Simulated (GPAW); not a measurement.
## PbSe (Clausthalite): one start, several treatments of the self-energy

Aim: compare treatments of exchange, screening and correlation for the gap of PbSe (Clausthalite).

Calculated with GPAW 26.7.0; PBE and many-body steps on it, plane waves.

Most raw output is cut from this account.

### Step 1. Set-up

Symmetry: Fm-3m, No. 225, cubic system. Conventional cell: a = 6.121 Å, b = 6.121 Å, c = 6.121 Å, α = 90.00°, β = 90.00°, γ = 90.00°. Nearest to Pb lie 6 Se at 3.06 Å. Nearest to Se lie 6 Pb at 3.06 Å. Farther neighbours and most contacts between anions are not listed.

Coordinates:

```cif
data_structure
_symmetry_space_group_name_H-M 'Fm-3m'
_symmetry_Int_Tables_number 225
_cell_length_a 6.1213
_cell_length_b 6.1213
_cell_length_c 6.1213
_cell_angle_alpha 90.000
_cell_angle_beta 90.000
_cell_angle_gamma 90.000
_cell_volume 229.37
loop_
_atom_site_label
_atom_site_type_symbol
_atom_site_symmetry_multiplicity
_atom_site_Wyckoff_symbol
_atom_site_fract_x
_atom_site_fract_y
_atom_site_fract_z
_atom_site_occupancy
Pb1 Pb 4 a 0.00000 0.00000 0.00000 1
Se1 Se 4 b 0.50000 0.00000 0.00000 1
```

The cell and positions come from the Crystallography Open Database and are kept as given unless a step says otherwise. Spin-orbit coupling is left out unless a step names it.

### Step 2. Empty states on the mesh, 4×4×4 mesh, 249 bands

This step: GPAW 26.7.0; DFT, PBE, plane waves, PAW.

The sums over transitions need many empty states on a uniform mesh; this step solves for them.

run.py

```python
import json
import numpy as np
from gpaw.mpi import world
from gpaw import GPAW

calc = GPAW('gs.gpw').fixed_density(kpts={'size': (4, 4, 4), 'gamma': True},
    parallel={'domain': 1, 'band': 1},
    txt='nscf.txt')
calc.diagonalize_full_hamiltonian(nbands=249)
calc.write('full.gpw', mode='all')
res = {}
kpts = calc.get_ibz_k_points()
res['kpts'] = kpts
res['eigenvalues'] = [calc.get_eigenvalues(kpt=k) for k in range(len(kpts))]
res['n_electrons'] = calc.get_number_of_electrons()

if world.rank == 0:
    with open('result.json', 'w') as f:
        json.dump(res, f, default=lambda x: x.tolist())
```

Run with:

```sh
$ mpirun -n 4 gpaw python run.py
```

It took 7.3 s on 4 MPI ranks of Arm Neoverse V2, shared host; peak memory 1.1 GiB; 29 s of CPU time.

This step gave:

```
gap                                                           : 0.2446 eV
k of the valence top                                          : 0.5, 0.5, 0.5
k of the conduction bottom                                    : 0.5, 0.5, 0.5
least direct gap                                              : 0.2446 eV
k points computed                                             : 8
lowest point of the top converged band, above the valence top : 134.6939 eV
```

On this mesh the gap is 0.245 eV.

### Step 3. G0W0, Godby-Needs plasmon pole

G0W0 replaces the xc potential by the self-energy, built once from these orbitals. Only a window of levels is corrected, while the sums run over the empty bands that the input names.

This step: G0W0 with a vertex from the rALDA kernel on PBE, plane waves, PAW.

run.py

```python
import json
import numpy as np
from gpaw.mpi import world
from gpaw.response.g0w0 import G0W0

gw = G0W0('full.gpw',
    filename='gw',
    kpts=[0, 7],
    bands=(8, 12),
    ecut=150,
    nbands=239,
    integrate_gamma='WS',
    ppa=True,
    xc='rALDA',
    fxc_mode=None,
    fxc_modes=['GWP', 'GWS', 'GWG'],
    do_GW_too=True)
gw.calculate()
res = {mode: {k: v for k, v in r.items() if k != 'sigma_eskwn'}
       for mode, r in gw.all_results.items()}

if world.rank == 0:
    with open('result.json', 'w') as f:
        json.dump(res, f, default=lambda x: x.tolist())
```

Run with:

```sh
$ mpirun -n 4 gpaw python run.py
```

The job ended after 6.9 min (4 MPI ranks; peak memory 5.2 GiB).

This step gave:

```yaml
gap_with_the_vertex_in_the_polarisability: 0.3044 eV
gap_with_the_vertex_in_the_self_energy: 0.4419 eV
gap_with_the_vertex_in_both: 0.4130 eV
g0w0_gap_on_the_points_computed: 0.3433 eV
least_direct_g0w0_gap_on_the_computed_points: 0.3433 eV
z_at_the_valence_top: 0.7866
z_at_the_conduction_bottom: 0.8021
starting_gap_on_the_mesh: 0.2446 eV
k_of_the_valence_top: 0.5, 0.5, 0.5
k_of_the_conduction_bottom: 0.5, 0.5, 0.5
```

The gap on the mesh goes from 0.24 eV to 0.34 eV, a correction of +0.10 eV.

### Step 4. G0W0 with rALDA vertex

run.py, as its differences from that of step 3:

```diff
@@ -9,4 +9,4 @@
     bands=(8, 12),
-    ecut=150,
-    nbands=239,
+    ecut=90,
+    nbands=111,
     integrate_gamma='WS',
@@ -14,5 +14,3 @@
     xc='rALDA',
-    fxc_mode=None,
-    fxc_modes=['GWP', 'GWS', 'GWG'],
-    do_GW_too=True)
+    fxc_mode='GWG')
 gw.calculate()
```

Run with:

```sh
$ mpirun -n 4 gpaw python run.py
```

Run time: 71 s. Hardware: 4 MPI ranks; peak memory 2.9 GiB; 4.7 min of CPU time.

Numbers from this step:

- quasiparticle gap on the points computed: 0.3389 eV
- least direct quasiparticle gap on the computed points: 0.3389 eV
- Z at the valence top: 0.7950
- Z at the conduction bottom: 0.8135
- starting gap on the mesh: 0.2446 eV
- k of the valence top: 0.5, 0.5, 0.5
- k of the conduction bottom: 0.5, 0.5, 0.5

Against G0W0 in GPAW (4×4×4 mesh, 239 bands, screening to 150 eV, Godby-Needs plasmon pole), the gap moves by −0.004 eV.

### Step 5. The runs together

Times are wall times on 4 MPI ranks of Arm Neoverse V2, shared host, good to a factor of about two.

```csv
run,mesh,bands,screening cutoff (eV),DFT gap (eV),gap on the mesh (eV),direct (eV),time
"G0W0, Godby-Needs plasmon pole",4×4×4,239,150,0.245,0.343,0.343,6.9 min
G0W0 with rALDA vertex,4×4×4,111,90,0.245,0.339,0.339,71 s
```

### Step 6. Summary of results

| Property | Result |
| --- | --- |
| G0W0, Godby-Needs plasmon pole | 0.343 eV |
| G0W0 with rALDA vertex | 0.339 eV |
| known limits | not at the basis limit; model gap, bands may invert with spin-orbit coupling; no spin-orbit coupling; coarse k mesh |

What this shows: G0W0 with rALDA vertex: −0.004 eV against G0W0, Godby-Needs plasmon pole, at other bands or cutoff, so not like for like. With the rALDA kernel as a vertex the gap is 0.30 eV (in the polarisability), 0.44 eV (in the self-energy) and 0.41 eV (in both), against 0.34 eV without. Bands and cutoff are finite, so the gap is not at the basis limit. The miss can reach some tenths of an eV and take either sign; the mesh is an error of its own. These stock PAW sets were not made for GW; the filled d or f shell of Se lies in the frozen core, which bears on start and correction. In the G0W0 runs levels were corrected at 2 k points alone, so a gap called «on the mesh» is the least over those, and an edge elsewhere would be missed. The 4×4×4 mesh is coarse for this cell, which bears on the long-range parts of exchange and screening. Where an edge is built on 6p states of lead, bismuth or thallium, scalar-relativistic gaps usually stand too wide, by a few tenths to over one eV. With atoms this heavy and so narrow a gap, spin-orbit coupling can invert the bands. These scalar-relativistic gaps are then model values, not to be set against experiment, and a spin-orbit change taken from DFT can't simply be added.

[Paths, hosts, dates, memory and timing lines, banners, echoed tables and standing remarks are left out of the program output.]

[Logs are printed without paths, hosts, clocks, repeated set-up lines and the standing remarks that a program may print on its own settings, such as how far it seeks lower states.]

[Runs of the session that timed out or met a known fault of the program may be left out.]

[Hosts, paths, dates, database ids (printed as entryN), source tags and the programs' standing remarks are cut or masked in the printed files.]
